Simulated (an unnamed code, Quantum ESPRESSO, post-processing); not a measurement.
# Band offsets of the GaP/AlP(110) superlattice, 5 + 5 layers, a = 5.51 Å, part 8 of 8

How do the band edges meet in the GaP/AlP(110) superlattice, 5 + 5 layers, a = 5.51 Å?

Quantum ESPRESSO 7.5; plane-wave DFT, PBE, GBRV ultrasoft pseudopotentials; geometry and cross-check by the unnamed code with PAW datasets.

So far. Step 11 (SCF with pw.x of the superlattice): The run needed 23 iterations to bring the estimated error under 1e-07 Ry; the largest force on any atom, held or free, is 0.01 eV/Å. Step 14 (Projected density of states): The atomic orbitals miss 0.3 % of the occupied states; for empty states the projections can miss much more.

**18. Offsets by the unnamed code's align-bands**

Level of this step: band offsets by dft align-bands; plane-wave DFT, PBE, unnamed-code PAW (unnamed code).

Contents of align.yaml:

```yaml
offset:
  left:
    bulk: { run: az.a.run }
    window: [1.948079182169, 5.844237546507]
    period: 3.896158364338
  right:
    bulk: { run: az.b.run }
    window: [11.68847509301, 15.58463345735]
    period: 3.896158364338
  interface: { run: relax.run, axis: 3 }
```

Launch:

```sh
$ dft align-bands align.yaml -- --threads 8 --pin off
```

The log of the run:

```text
valence offset -0.469 eV, conduction offset -0.395 eV (right less left)
  left: levels by pbe on the potential of pbe; from 1.95 to 5.84 Å its average varies by 0.0075 eV and climbs by +0.0000; the bulk's density to 0.02 %; the bulk's run parts from the cell's at basis.xc_grid, basis.xc_grid of the levels' run
  right: levels by pbe on the potential of pbe; from 11.69 to 15.58 Å its average varies by 0.0053 eV and climbs by +0.0000; the bulk's density to 0.00 %; the bulk's run parts from the cell's at basis.xc_grid, basis.xc_grid of the levels' run
  line-up +0.2165 eV
```

Elapsed: 8.4 s, on 8 threads of Arm Neoverse V2, shared host.

This step gave:

* valence offset: -0.4691 eV
* conduction offset: -0.3954 eV
* step of the mean potential: 0.2165 eV
* first crystal's valence top on the superlattice's zero: 5.964 eV
* first crystal's conduction bottom on that zero: 7.525 eV
* second crystal's valence top on the superlattice's zero: 5.495 eV
* second crystal's conduction bottom on that zero: 7.129 eV

The step of the mean potential differs from pw.x's, since each set of potentials has its own local parts; only the offsets compare.

**19. All levels side by side**

All levels:

```
                                    level  valence offset (eV)  conduction offset (eV)  CPU time (s)
                    QE PBE GBRV ultrasoft              -0.4559                 -0.3776             -
unnamed-code PBE PAW (time with the relaxation)              -0.4691                 -0.3954         303.2
```

The times are CPU seconds on a shared host, for the superlattice and both crystals; the unnamed code's time holds its run of the superlattice.

**20. Self-consistent run of bulk AlP, with degauss = 0.05 and diagonalization = cg**

How much does a setting matter? One run is repeated with a change.

Level of this step: plane-wave DFT, PBE, GBRV ultrasoft pseudopotentials (Quantum ESPRESSO 7.5).

Contents of b.w0.in:

```
&control
  prefix = 'b.w0'
  outdir = './out'
  pseudo_dir = './pseudo'
  calculation = 'scf'
  tprnfor = .true.
/
&system
  ibrav = 0
  nat = 4
  ntyp = 2
  ecutwfc = 40
  ecutrho = 200
  occupations = 'smearing'
  smearing = 'fd'
  degauss = 0.05
/
&electrons
  conv_thr = 1e-07
  mixing_beta = 0.5
  electron_maxstep = 120
  diagonalization = 'cg'
/
ATOMIC_SPECIES
  Al  26.9815  al_pbe_v1.uspp.F.UPF
  P   30.9738  p_pbe_v1.5.uspp.F.UPF
CELL_PARAMETERS angstrom
  5.51000000000000 0.00000000000000 0.00000000000000
  0.00000000000000 3.89615836433788 0.00000000000000
  0.00000000000000 0.00000000000000 3.89615836433788
ATOMIC_POSITIONS crystal
  Al  0.000000000000 0.000000000000 0.000000000000
  P   0.250000000000 0.500000000000 0.000000000000
  Al  0.500000000000 0.500000000000 0.500000000000
  P   0.750000000000 0.000000000000 0.500000000000
K_POINTS automatic
  6 8 8 0 0 0
```

Launch:

```sh
$ OMP_NUM_THREADS=1 mpirun -n 8 pw.x -nk 8 -in b.w0.in > b.w0.out
```

The log of the run:

```text
[banner, memory and clock lines left out]
Program PWSCF v.7.5 starts
[citation notice left out]

[...]
Message from routine setup:
[...]
bravais-lattice index     =            0
     lattice parameter (alat)  =      10.4124  a.u.
     unit-cell volume          =     564.4447 (a.u.)^3
     number of atoms/cell      =            4
     number of atomic types    =            2
     number of electrons       =        16.00
     number of Kohn-Sham states=           12
     kinetic-energy cutoff     =      40.0000  Ry
     charge density cutoff     =     200.0000  Ry
     scf convergence threshold =      1.0E-07
     mixing beta               =       0.5000
     number of iterations used =            8  plain     mixing
     Exchange-correlation=  SLA  PW   PBX  PBC
                           (   1   4   3   4   0   0   0)

[...]
PseudoPot. # 1 for Al read from file:
     ./pseudo/al_pbe_v1.uspp.F.UPF
     Pseudo is Ultrasoft + core correction, Zval =  3.0
     Generated by new atomic code, or converted to UPF format
     Using radial grid of  893 points,  3 beta functions with:
                l(1) =   0
                l(2) =   1
                l(3) =   2
     Q(r) pseudized with  8 coefficients,  rinner =    0.900   0.900   0.900
                                                       0.900   0.900

     PseudoPot. # 2 for P  read from file:
     ./pseudo/p_pbe_v1.5.uspp.F.UPF
     Pseudo is Ultrasoft + core correction, Zval =  5.0
     Generated by new atomic code, or converted to UPF format
     Using radial grid of  903 points,  6 beta functions with:
                l(1) =   0
                l(2) =   0
                l(3) =   1
                l(4) =   1
                l(5) =   2
                l(6) =   2
     Q(r) pseudized with  8 coefficients,  rinner =    1.300   1.300   1.300
                                                       1.300   1.300

     atomic species   valence    mass     pseudopotential
     Al                3.00    26.98150     Al( 1.00)
     P                 5.00    30.97380     P ( 1.00)

      8 Sym. Ops. (no inversion) found

[...]
number of k points=    60  Fermi-Dirac smearing, width (Ry)=  0.0500
[...]
Dense  grid:    27083 G-vectors     FFT dimensions: (  48,  36,  36)

     Smooth grid:    19217 G-vectors     FFT dimensions: (  45,  30,  30)

     Initial potential from superposition of free atoms

     starting charge      15.9947, renormalised to      16.0000
     Starting wfcs are   16 randomized atomic wfcs

     Self-consistent Calculation

     iteration #  1     ecut=    40.00 Ry     beta= 0.50
     CG style diagonalization
     ethr =  1.00E-02,  avg # of iterations =  3.2

     total energy              =     -44.62725964 Ry
     estimated scf accuracy    <       0.17168811 Ry

     iteration #  2     ecut=    40.00 Ry     beta= 0.50
[...]
total energy              =     -44.65862611 Ry
     estimated scf accuracy    <       0.01395646 Ry

     iteration #  3     ecut=    40.00 Ry     beta= 0.50
[...]
total energy              =     -44.65927669 Ry
     estimated scf accuracy    <       0.00304963 Ry

     iteration #  4     ecut=    40.00 Ry     beta= 0.50
[...]
total energy              =     -44.65948310 Ry
     estimated scf accuracy    <       0.00004816 Ry

     iteration #  5     ecut=    40.00 Ry     beta= 0.50
[...]
c_bands:  2 eigenvalues not converged
[...]
total energy              =     -44.65960119 Ry
     estimated scf accuracy    <       0.00006587 Ry

     iteration #  6     ecut=    40.00 Ry     beta= 0.50
[...]
total energy              =     -44.65945948 Ry
     estimated scf accuracy    <       0.00023173 Ry

     iteration #  7     ecut=    40.00 Ry     beta= 0.50
[...]
total energy              =     -44.65955431 Ry
     estimated scf accuracy    <       0.00017208 Ry

     iteration #  8     ecut=    40.00 Ry     beta= 0.50
[...]
total energy              =     -44.65952829 Ry
     estimated scf accuracy    <       0.00007757 Ry

     iteration #  9     ecut=    40.00 Ry     beta= 0.50
[...]
total energy              =     -44.65953477 Ry
     estimated scf accuracy    <       0.00000307 Ry

     iteration # 10     ecut=    40.00 Ry     beta= 0.50
[...]
total energy              =     -44.65953591 Ry
     estimated scf accuracy    <       0.00000028 Ry

     iteration # 11     ecut=    40.00 Ry     beta= 0.50
[...]
End of self-consistent calculation

          k = 0.0000 0.0000 0.0000 (  2429 PWs)   bands (ev):

    -6.6757  -4.4385  -0.5151   2.6412   2.6412   4.6900   4.6900   4.6900
     6.3586   7.1959   7.7391   9.2342

          k = 0.0000 0.0000 0.1768 (  2429 PWs)   bands (ev):

    -6.5640  -4.4301  -0.4334   2.0958   2.7343   3.8826   4.4226   4.6619
     6.7186   7.9065   8.2806   9.3405

[...]
the Fermi energy is     5.8156 ev

!    total energy              =     -44.65953628 Ry
     estimated scf accuracy    <       0.00000005 Ry
     smearing contrib. (-TS)   =      -0.09078769 Ry
     internal energy E=F+TS    =     -44.56874859 Ry

     The total energy is F=E-TS. E is the sum of the following terms:
     one-electron contribution =       6.69277173 Ry
     hartree contribution      =       3.71473450 Ry
     xc contribution           =     -20.41293683 Ry
     ewald contribution        =     -34.56331799 Ry

     convergence has been achieved in  11 iterations

     Forces acting on atoms (cartesian axes, Ry/au):

     atom    1 type  1   force =     0.00000000    0.00000000    0.00000000
     atom    2 type  2   force =     0.00000341    0.00000000    0.00000000
     atom    3 type  1   force =     0.00000000    0.00000000    0.00000000
     atom    4 type  2   force =    -0.00000341    0.00000000    0.00000000

     Total force =     0.000005     Total SCF correction =     0.000018
     SCF correction compared to forces is large: reduce conv_thr to get better values

[...]
```

The changed values were drawn from a wide range, not chosen for quality; the comparison shows what they did here together.

Beside the run it was changed from:

```
        quantity   this run  unchanged run  difference
free energy (eV)  -607.6239      -607.2990       -0.32
  SCF iterations         11              7
```

The free energy moves by -81 meV an atom.

The free energy holds the smearing's entropy term, so it moves with degauss by construction.

**21. Results**

```
valence top of AlP less that of GaP       : -0.46 eV
conduction bottom of AlP less that of GaP : -0.38 eV
gap of bulk GaP along the path            : 1.56 eV
gap of bulk AlP along the path            : 1.63 eV
the valence offset by unnamed             : -0.47 eV
```

In words: The valence top of AlP lies 0.46 eV below that of GaP, and its conduction bottom 0.38 eV below (PBE, GBRV ultrasoft). At this level the alignment is staggered (type II). The conduction bottom lies at Γ in GaP and at X in AlP, so the conduction offset joins unlike valleys. In GaP the L valley lies 0.02 eV and X valley lies 0.17 eV higher, near enough that the order hangs on level and lattice constant (real GaP has its minimum near X). Inside the layers the relaxed spacings stay within 0.0 % of the cubic value on average; single spacings, most at the interfaces, stray further. The thickness of the layers was not varied. Quantum ESPRESSO and the unnamed code give -0.46 and -0.47 eV for the valence offset, which agree. Both crystals are held cubic at a = 5.51 Å, a typed value between or near their lattice constants, which no run here tested; a real film grown on one of them would be clamped in the plane and relax along the normal. Semilocal gaps are too small and can put the valleys in the wrong order, which spoils the conduction offset more than the valence offset. Spin-orbit coupling is left out; depending on the atoms that carry the levels of interest, it can split and shift them by some tens of meV.

Comparison with the measured values:

```
                                                      quantity  measured  PBE, GBRV ultrasoft
valence-band offset (valence top of GaP over that of AlP) (eV)      0.55      0.46 (-0.09 eV)
```

Measured values from arxiv:1007.2635 (2010).

Verdict: The valence-band offset is off by -0.09 eV: good agreement. The grades are ours: good and fair within 20 and 40 % for the valence-band offset. For valence-band offset the calculation has a static lattice, without zero-point motion or thermal motion.

[Logs are printed without paths, hosts, clocks, repeated set-up lines and the standing remarks that a program may print on its own settings, such as how far it seeks lower states.]

[Hosts, paths, dates, database ids (printed as entryN), source tags and the programs' standing remarks are cut or masked in the printed files.]

[Maps of the electrostatic potential energy from the unnamed code leave out the sawtooth potential of an applied field or a dipole correction, so their vacuum need not be flat; planar profiles and work functions include it.]
